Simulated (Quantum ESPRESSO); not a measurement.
# Magnetic state of NaFeAs from several starts, part 2 of 3

Aim: find out which collinear order of NaFeAs costs least.

Quantum ESPRESSO 7.5; PBE; plane waves with GBRV 1.5 PBE potentials, no spin-orbit coupling.

So far, absolute magnetization (μB): step 2 (run 1, typed as ferro ++) 5.33.

## Step 3: Run 2 (antiferro q=(1/2,1/2,0) +−+−)

This order needs a doubled cell of 12 atoms. The wavevector q is in fractions of the reciprocal vectors of the crystal's primitive cell, as the cells of these inputs are built from it; moments change sign between cells as cos(2π q·R).

Contents of pw.in:

```
&CONTROL
  calculation = 'scf'
  prefix = 'pwscf'
  outdir = './tmp'
  pseudo_dir = './pseudo'
  disk_io = 'nowf'
  tprnfor = .true.
  tstress = .true.
/
&SYSTEM
  ibrav = 0
  celldm(1) = 8
  nat = 12
  ntyp = 4
  ecutwfc = 40
  ecutrho = 280
  nbnd = 76
  occupations = 'smearing'
  smearing = 'fd'
  degauss = 0.00734986
  nspin = 2
  starting_magnetization(1) = 0
  starting_magnetization(2) = 0.175
  starting_magnetization(3) = -0.175
  starting_magnetization(4) = 0
/
&ELECTRONS
  conv_thr = 2.4d-08
  electron_maxstep = 150
  mixing_beta = 0.3
/
ATOMIC_SPECIES
Na     22.9898 na_pbe_v1.5.uspp.F.UPF
Fe1    55.8450 fe_pbe_v1.5.uspp.F.UPF
Fe2    55.8450 fe_pbe_v1.5.uspp.F.UPF
As     74.9216 as_pbe_v1.uspp.F.UPF
CELL_PARAMETERS alat
   1.8315073098975    0.0000000000000    0.0000000000000
   0.9157536549487    0.9157536549487    0.0000000000000
   0.0000000000000    0.0000000000000    1.7296111017104
ATOMIC_POSITIONS crystal
Na      0.7500000000    0.5000000000    0.3571843000
Na      0.2500000000    0.5000000000    0.3571843000
Na      0.2500000000    0.0000000000    0.6428157000
Na      0.7500000000    0.0000000000    0.6428157000
Fe1     0.0000000000    0.0000000000    0.0000000000
Fe2     0.5000000000    0.0000000000    0.0000000000
Fe1     0.0000000000    0.5000000000    0.0000000000
Fe2     0.5000000000    0.5000000000    0.0000000000
As      0.2500000000    0.0000000000    0.2137191700
As      0.7500000000    0.0000000000    0.2137191700
As      0.7500000000    0.5000000000    0.7862808300
As      0.2500000000    0.5000000000    0.7862808300
K_POINTS automatic
5 10 6 0 0 0
```

Started as:

```
> OMP_NUM_THREADS=1 mpirun -n 4 pw.x -nk 4 -in pw.in > pw.out
```

The program printed:

```text
[banner, memory and clock lines left out]
Program PWSCF v.7.5 starts

     Message from routine setup:
     using ibrav=0 with symmetry is DISCOURAGED, use correct ibrav instead

     bravais-lattice index     =            0
     lattice parameter (alat)  =       8.0000  a.u.
     unit-cell volume          =    1485.2711 (a.u.)^3
     number of atoms/cell      =           12
     number of atomic types    =            4
     number of electrons       =       120.00
     number of Kohn-Sham states=           76
     kinetic-energy cutoff     =      40.0000  Ry
     charge density cutoff     =     280.0000  Ry
     scf convergence threshold =      2.4E-08
     mixing beta               =       0.3000
     number of iterations used =            8  plain     mixing
     Exchange-correlation= SLA  PW   PBE  PBE
                           (   1   4   3   4   0   0   0)

     celldm(1)=   8.000000  celldm(2)=   0.000000  celldm(3)=   0.000000
     celldm(4)=   0.000000  celldm(5)=   0.000000  celldm(6)=   0.000000

     crystal axes: (cart. coord. in units of alat)
               a(1) = (   1.831507   0.000000   0.000000 )
               a(2) = (   0.915754   0.915754   0.000000 )
               a(3) = (   0.000000   0.000000   1.729611 )

     reciprocal axes: (cart. coord. in units 2 pi/alat)
               b(1) = (  0.545998 -0.545998  0.000000 )
               b(2) = (  0.000000  1.091997  0.000000 )
               b(3) = (  0.000000  0.000000  0.578165 )

     PseudoPot. # 1 for Na read from file:
     na_pbe_v1.5.uspp.F.UPF
     Pseudo is Ultrasoft, Zval =  9.0

     PseudoPot. # 2 for Fe read from file:
     fe_pbe_v1.5.uspp.F.UPF
     Pseudo is Ultrasoft + core correction, Zval = 16.0

     PseudoPot. # 3 for Fe read from file:
     fe_pbe_v1.5.uspp.F.UPF
     Pseudo is Ultrasoft + core correction, Zval = 16.0

     PseudoPot. # 4 for As read from file:
     as_pbe_v1.uspp.F.UPF
     Pseudo is Ultrasoft + core correction, Zval =  5.0

     atomic species   valence    mass     pseudopotential
     Na                9.00    22.98980     Na( 1.00)
     Fe1              16.00    55.84500     Fe( 1.00)
     Fe2              16.00    55.84500     Fe( 1.00)
     As                5.00    74.92160     As( 1.00)

     Starting magnetic structure
     atomic species   magnetization
     Na              0.000
     Fe1             0.175
     Fe2            -0.175
     As              0.000

      8 Sym. Ops., with inversion, found ( 4 have fractional translation)

   Cartesian axes

     site n.     atom                  positions (alat units)
         1        Na     tau(   1) = (   1.8315073   0.4578768   0.6177899  )
         2        Na     tau(   2) = (   0.9157537   0.4578768   0.6177899  )
         3        Na     tau(   3) = (   0.4578768   0.0000000   1.1118212  )
         4        Na     tau(   4) = (   1.3736305   0.0000000   1.1118212  )
         5        Fe1    tau(   5) = (   0.0000000   0.0000000   0.0000000  )
         6        Fe2    tau(   6) = (   0.9157537   0.0000000   0.0000000  )
         7        Fe1    tau(   7) = (   0.4578768   0.4578768   0.0000000  )
         8        Fe2    tau(   8) = (   1.3736305   0.4578768   0.0000000  )
         9        As     tau(   9) = (   0.4578768   0.0000000   0.3696510  )
        10        As     tau(  10) = (   1.3736305   0.0000000   0.3696510  )
        11        As     tau(  11) = (   1.8315073   0.4578768   1.3599601  )
        12        As     tau(  12) = (   0.9157537   0.4578768   1.3599601  )

     number of k points=    72  Fermi-Dirac smearing, width (Ry)=  0.0073
                       cart. coord. in units 2pi/alat
        k(    1) = (   0.0000000   0.0000000   0.0000000), wk =   0.0033333
        k(    2) = (   0.0000000   0.0000000   0.0963608), wk =   0.0066667
        k(    3) = (   0.0000000   0.0000000   0.1927216), wk =   0.0066667
        k(    4) = (   0.0000000   0.0000000  -0.2890823), wk =   0.0033333
        k(    5) = (   0.0000000   0.1091997   0.0000000), wk =   0.0133333
        [... 67 further k-points ...]

     Dense  grid:   117593 G-vectors     FFT dimensions: (  80,  60,  75)

     Smooth grid:    50831 G-vectors     FFT dimensions: (  60,  48,  60)

     Check: negative core charge=   -0.000017
     Generating pointlists ...
     new r_m :   0.2860 (alat units)  2.2884 (a.u.) for type    1
     new r_m :   0.2427 (alat units)  1.9419 (a.u.) for type    2
     new r_m :   0.2427 (alat units)  1.9419 (a.u.) for type    3
     new r_m :   0.2427 (alat units)  1.9419 (a.u.) for type    4

     Initial potential from superposition of free atoms

     starting charge     115.9738, renormalised to     120.0000
     Starting wfcs are   88 randomized atomic wfcs

     Self-consistent Calculation

     iteration #  1     ecut=    40.00 Ry     beta= 0.30
     Davidson diagonalization with overlap
     ethr =  1.00E-02,  avg # of iterations =  2.3

     total energy              =   -1540.22794967 Ry
     estimated scf accuracy    <      13.05339319 Ry

     total magnetization       =    -0.00 Bohr mag/cell
     absolute magnetization    =     6.05 Bohr mag/cell

     iteration #  2     ecut=    40.00 Ry     beta= 0.30
     Davidson diagonalization with overlap
     ethr =  1.00E-02,  avg # of iterations =  4.2

     total energy              =   -1538.90691096 Ry
     estimated scf accuracy    <      58.75327626 Ry

     total magnetization       =    -0.01 Bohr mag/cell
     absolute magnetization    =     5.76 Bohr mag/cell

     [... further iterations left out ...]

     iteration # 18     ecut=    40.00 Ry     beta= 0.30
     Davidson diagonalization with overlap
     ethr =  7.18E-11,  avg # of iterations =  2.0

     total energy              =   -1544.10135877 Ry
     estimated scf accuracy    <       0.00000002 Ry

     total magnetization       =    -0.00 Bohr mag/cell
     absolute magnetization    =    10.82 Bohr mag/cell

     iteration # 19     ecut=    40.00 Ry     beta= 0.30
     Davidson diagonalization with overlap
     ethr =  2.05E-11,  avg # of iterations =  2.2

     Magnetic moment per site  (integrated on atomic sphere of radius R)
     atom   1 (R=0.286)  charge=  8.2732  magn=  0.0000
     atom   2 (R=0.286)  charge=  8.2732  magn=  0.0000
     atom   3 (R=0.286)  charge=  8.2732  magn=  0.0000
     atom   4 (R=0.286)  charge=  8.2732  magn=  0.0000
     atom   5 (R=0.243)  charge= 14.3517  magn=  2.4334
     atom   6 (R=0.243)  charge= 14.3517  magn= -2.4334
     atom   7 (R=0.243)  charge= 14.3517  magn=  2.4334
     atom   8 (R=0.243)  charge= 14.3517  magn= -2.4334
     atom   9 (R=0.243)  charge=  2.8267  magn= -0.0000
     atom  10 (R=0.243)  charge=  2.8267  magn= -0.0000
     atom  11 (R=0.243)  charge=  2.8267  magn= -0.0000
     atom  12 (R=0.243)  charge=  2.8267  magn= -0.0000

     End of self-consistent calculation

     Number of k-points >= 100: set verbosity='high' to print the bands.

     the Fermi energy is     8.2508 ev

!    total energy              =   -1544.10135880 Ry
     estimated scf accuracy    <          5.9E-09 Ry
     smearing contrib. (-TS)   =      -0.01592391 Ry
     internal energy E=F+TS    =   -1544.08543488 Ry

     The total energy is F=E-TS. E is the sum of the following terms:
     one-electron contribution =   -1240.04286989 Ry
     hartree contribution      =     657.04522245 Ry
     xc contribution           =    -300.90201196 Ry
     ewald contribution        =    -660.18577548 Ry

     total magnetization       =     0.00 Bohr mag/cell
     absolute magnetization    =    10.82 Bohr mag/cell

     convergence has been achieved in  19 iterations

     Forces acting on atoms (cartesian axes, Ry/au):

     atom    1 type  1   force =     0.00000145   -0.00000145   -0.00314142
     atom    2 type  1   force =    -0.00000145    0.00000145   -0.00314142
     atom    3 type  1   force =    -0.00000145    0.00000145    0.00314142
     atom    4 type  1   force =     0.00000145   -0.00000145    0.00314142
     atom    5 type  2   force =     0.00000000    0.00000000    0.00000000
     atom    6 type  3   force =     0.00000000    0.00000000    0.00000000
     atom    7 type  2   force =     0.00000000    0.00000000    0.00000000
     atom    8 type  3   force =     0.00000000    0.00000000    0.00000000
     atom    9 type  4   force =     0.00000034   -0.00000034   -0.03153314
     atom   10 type  4   force =    -0.00000034    0.00000034   -0.03153314
     atom   11 type  4   force =    -0.00000034    0.00000034    0.03153314
     atom   12 type  4   force =     0.00000034   -0.00000034    0.03153314

     Total force =     0.063378     Total SCF correction =     0.000086

     Computing stress (Cartesian axis) and pressure

          total   stress  (Ry/bohr**3)                   (kbar)     P=       -8.80
   0.00003109  -0.00002671   0.00000000            4.57       -3.93        0.00
  -0.00002671   0.00003109   0.00000000           -3.93        4.57        0.00
   0.00000000   0.00000000  -0.00024170            0.00        0.00      -35.55
```

It took 15 min on 4 MPI ranks of Arm Neoverse V2, shared host; peak memory 2.1 GiB.

Spin moment in the atom's sphere by atom:

| atom | spin moment in the atom's sphere (μB) |
| --- | --- |
| Na1 | 0.00 |
| Na2 | 0.00 |
| Na3 | 0.00 |
| Na4 | 0.00 |
| Fe5 | 2.43 |
| Fe6 | -2.43 |
| Fe7 | 2.43 |
| Fe8 | -2.43 |
| As9 | 0.00 |
| As10 | 0.00 |
| As11 | 0.00 |
| As12 | 0.00 |

Read from the output:

* smearing term TS: 0.2167 eV
* pressure: -0.8803 GPa
* magnetization: 0 μB
* absolute magnetization: 10.82 μB
* final state: antiferromagnetic

## Step 4: Run 3 (antiferro +−)

Contents of pw.in:

```
&CONTROL
  calculation = 'scf'
  prefix = 'pwscf'
  outdir = './tmp'
  pseudo_dir = './pseudo'
  disk_io = 'nowf'
  tprnfor = .true.
  tstress = .true.
/
&SYSTEM
  ibrav = 0
  celldm(1) = 8
  nat = 6
  ntyp = 4
  ecutwfc = 40
  ecutrho = 280
  nbnd = 40
  occupations = 'smearing'
  smearing = 'fd'
  degauss = 0.00734986
  nspin = 2
  starting_magnetization(1) = 0
  starting_magnetization(2) = 0.175
  starting_magnetization(3) = -0.175
  starting_magnetization(4) = 0
/
&ELECTRONS
  conv_thr = 1.2d-08
  electron_maxstep = 150
  mixing_beta = 0.3
/
ATOMIC_SPECIES
Na     22.9898 na_pbe_v1.5.uspp.F.UPF
Fe1    55.8450 fe_pbe_v1.5.uspp.F.UPF
Fe2    55.8450 fe_pbe_v1.5.uspp.F.UPF
As     74.9216 as_pbe_v1.uspp.F.UPF
CELL_PARAMETERS alat
   0.9157536549487    0.0000000000000    0.0000000000000
   0.0000000000000    0.9157536549487    0.0000000000000
   0.0000000000000    0.0000000000000    1.7296111017104
ATOMIC_POSITIONS crystal
Na      0.0000000000    0.5000000000    0.3571843000
Na      0.5000000000    0.0000000000    0.6428157000
Fe1     0.0000000000    0.0000000000    0.0000000000
Fe2     0.5000000000    0.5000000000    0.0000000000
As      0.5000000000    0.0000000000    0.2137191700
As      0.0000000000    0.5000000000    0.7862808300
K_POINTS automatic
10 10 6 0 0 0
```

The program printed:

```text
     [... lines left out ...]
Program PWSCF v.7.5 starts
     [... lines left out ...]
     number of atoms/cell      =            6
     [... lines left out ...]
     number of electrons       =        60.00
     number of Kohn-Sham states=           40
     kinetic-energy cutoff     =      40.0000  Ry
     charge density cutoff     =     280.0000  Ry
     scf convergence threshold =      1.2E-08
     [... lines left out ...]
      8 Sym. Ops. (no inversion) found
     [... lines left out ...]
     number of k points=    84  Fermi-Dirac smearing, width (Ry)=  0.0073
     [... lines left out ...]
     iteration # 19     ecut=    40.00 Ry     beta= 0.30
     [... lines left out ...]
     Magnetic moment per site  (integrated on atomic sphere of radius R)
     atom   1 (R=0.286)  charge=  8.2735  magn= -0.0000
     atom   2 (R=0.286)  charge=  8.2735  magn= -0.0000
     atom   3 (R=0.243)  charge= 14.3586  magn=  2.3246
     atom   4 (R=0.243)  charge= 14.3586  magn= -2.3246
     atom   5 (R=0.243)  charge=  2.8236  magn= -0.0000
     atom   6 (R=0.243)  charge=  2.8236  magn= -0.0000
     [... lines left out ...]
     the Fermi energy is     8.3593 ev
!    total energy              =    -772.04400893 Ry
     estimated scf accuracy    <          3.2E-09 Ry
     smearing contrib. (-TS)   =      -0.01077923 Ry
     [... lines left out ...]
     total magnetization       =     0.00 Bohr mag/cell
     absolute magnetization    =     5.16 Bohr mag/cell
     convergence has been achieved in  19 iterations
     [... lines left out ...]
     Total force =     0.055407     Total SCF correction =     0.000096
     [... lines left out ...]
          total   stress  (Ry/bohr**3)                   (kbar)     P=      -11.87
     [... lines left out ...]
```

It took 2.8 min on 4 MPI ranks; peak memory 0.85 GiB.

Spin moment in the atom's sphere by atom:

| atom | spin moment in the atom's sphere (μB) |
| --- | --- |
| Na1 | 0.00 |
| Na2 | 0.00 |
| Fe3 | 2.32 |
| Fe4 | -2.32 |
| As5 | 0.00 |
| As6 | 0.00 |

Numbers from this step:

- smearing term TS: 0.1467 eV
- pressure: -1.187 GPa
- magnetization: 0 μB
- absolute magnetization: 5.156 μB
- final state: antiferromagnetic

## Step 5: Start 4: antiferro q=(0,1/2,0) +−+−

This order needs a doubled cell of 12 atoms.

Contents of pw.in:

```
&CONTROL
  calculation = 'scf'
  prefix = 'pwscf'
  outdir = './tmp'
  pseudo_dir = './pseudo'
  disk_io = 'nowf'
  tprnfor = .true.
  tstress = .true.
/
&SYSTEM
  ibrav = 0
  celldm(1) = 8
  nat = 12
  ntyp = 4
  ecutwfc = 40
  ecutrho = 280
  nbnd = 76
  occupations = 'smearing'
  smearing = 'fd'
  degauss = 0.00734986
  nspin = 2
  starting_magnetization(1) = 0
  starting_magnetization(2) = 0.175
  starting_magnetization(3) = -0.175
  starting_magnetization(4) = 0
/
&ELECTRONS
  conv_thr = 2.4d-08
  electron_maxstep = 150
  mixing_beta = 0.3
/
ATOMIC_SPECIES
Na     22.9898 na_pbe_v1.5.uspp.F.UPF
Fe1    55.8450 fe_pbe_v1.5.uspp.F.UPF
Fe2    55.8450 fe_pbe_v1.5.uspp.F.UPF
As     74.9216 as_pbe_v1.uspp.F.UPF
CELL_PARAMETERS alat
   0.9157536549487    0.0000000000000    0.0000000000000
   0.0000000000000    1.8315073098975    0.0000000000000
   0.0000000000000    0.0000000000000    1.7296111017104
ATOMIC_POSITIONS crystal
Na      0.0000000000    0.2500000000    0.3571843000
Na      0.0000000000    0.7500000000    0.3571843000
Na      0.5000000000    0.0000000000    0.6428157000
Na      0.5000000000    0.5000000000    0.6428157000
Fe1     0.0000000000    0.0000000000    0.0000000000
Fe2     0.0000000000    0.5000000000    0.0000000000
Fe1     0.5000000000    0.2500000000    0.0000000000
Fe2     0.5000000000    0.7500000000    0.0000000000
As      0.5000000000    0.0000000000    0.2137191700
As      0.5000000000    0.5000000000    0.2137191700
As      0.0000000000    0.2500000000    0.7862808300
As      0.0000000000    0.7500000000    0.7862808300
K_POINTS automatic
10 5 6 0 0 0
```

The program printed:

```text
     [... lines left out ...]
Program PWSCF v.7.5 starts
     [... lines left out ...]
     number of atoms/cell      =           12
     [... lines left out ...]
     number of electrons       =       120.00
     number of Kohn-Sham states=           76
     kinetic-energy cutoff     =      40.0000  Ry
     charge density cutoff     =     280.0000  Ry
     scf convergence threshold =      2.4E-08
     [... lines left out ...]
      4 Sym. Ops., with inversion, found ( 2 have fractional translation)
     [... lines left out ...]
     number of k points=    96  Fermi-Dirac smearing, width (Ry)=  0.0073
     [... lines left out ...]
     iteration # 18     ecut=    40.00 Ry     beta= 0.30
     [... lines left out ...]
     Magnetic moment per site  (integrated on atomic sphere of radius R)
     atom   1 (R=0.286)  charge=  8.2746  magn= -0.0052
     atom   2 (R=0.286)  charge=  8.2746  magn=  0.0052
     atom   3 (R=0.286)  charge=  8.2746  magn= -0.0052
     atom   4 (R=0.286)  charge=  8.2746  magn=  0.0052
     atom   5 (R=0.243)  charge= 14.3488  magn=  2.4342
     atom   6 (R=0.243)  charge= 14.3488  magn= -2.4342
     atom   7 (R=0.243)  charge= 14.3488  magn=  2.4342
     atom   8 (R=0.243)  charge= 14.3488  magn= -2.4342
     atom   9 (R=0.243)  charge=  2.8247  magn= -0.0120
     atom  10 (R=0.243)  charge=  2.8247  magn=  0.0120
     atom  11 (R=0.243)  charge=  2.8247  magn= -0.0120
     atom  12 (R=0.243)  charge=  2.8247  magn=  0.0120
     [... lines left out ...]
     the Fermi energy is     8.2800 ev
!    total energy              =   -1544.10133759 Ry
     estimated scf accuracy    <          9.3E-09 Ry
     smearing contrib. (-TS)   =      -0.01624888 Ry
     [... lines left out ...]
     total magnetization       =     0.00 Bohr mag/cell
     absolute magnetization    =    10.68 Bohr mag/cell
     convergence has been achieved in  18 iterations
     [... lines left out ...]
     Total force =     0.054573     Total SCF correction =     0.000126
     [... lines left out ...]
          total   stress  (Ry/bohr**3)                   (kbar)     P=       -8.79
     [... lines left out ...]
```

Wall time 15 min (4 MPI ranks); peak memory 2.3 GiB; 61 min of CPU time.

This step gave:

* smearing term TS: 0.2211 eV
* pressure: -0.879 GPa
* magnetization: 0 μB
* absolute magnetization: 10.68 μB
* final state: antiferromagnetic
* largest moment: 2.434 μB

(Continued in part 3 of 3.)

[Logs and program files are shortened in this print: banners, set-up blocks, solver, clock and traceback lines can be left out without a mark of their own.]

[Logs are printed without paths, hosts, clocks, repeated set-up lines and the standing remarks that a program may print on its own settings, such as how far it seeks lower states.]

[Hosts, paths, dates, database ids (printed as entryN), source tags and the programs' standing remarks are cut or masked in the printed files.]

[Where a cell is said to come from a database of computed structures, the database is the Materials Project.]
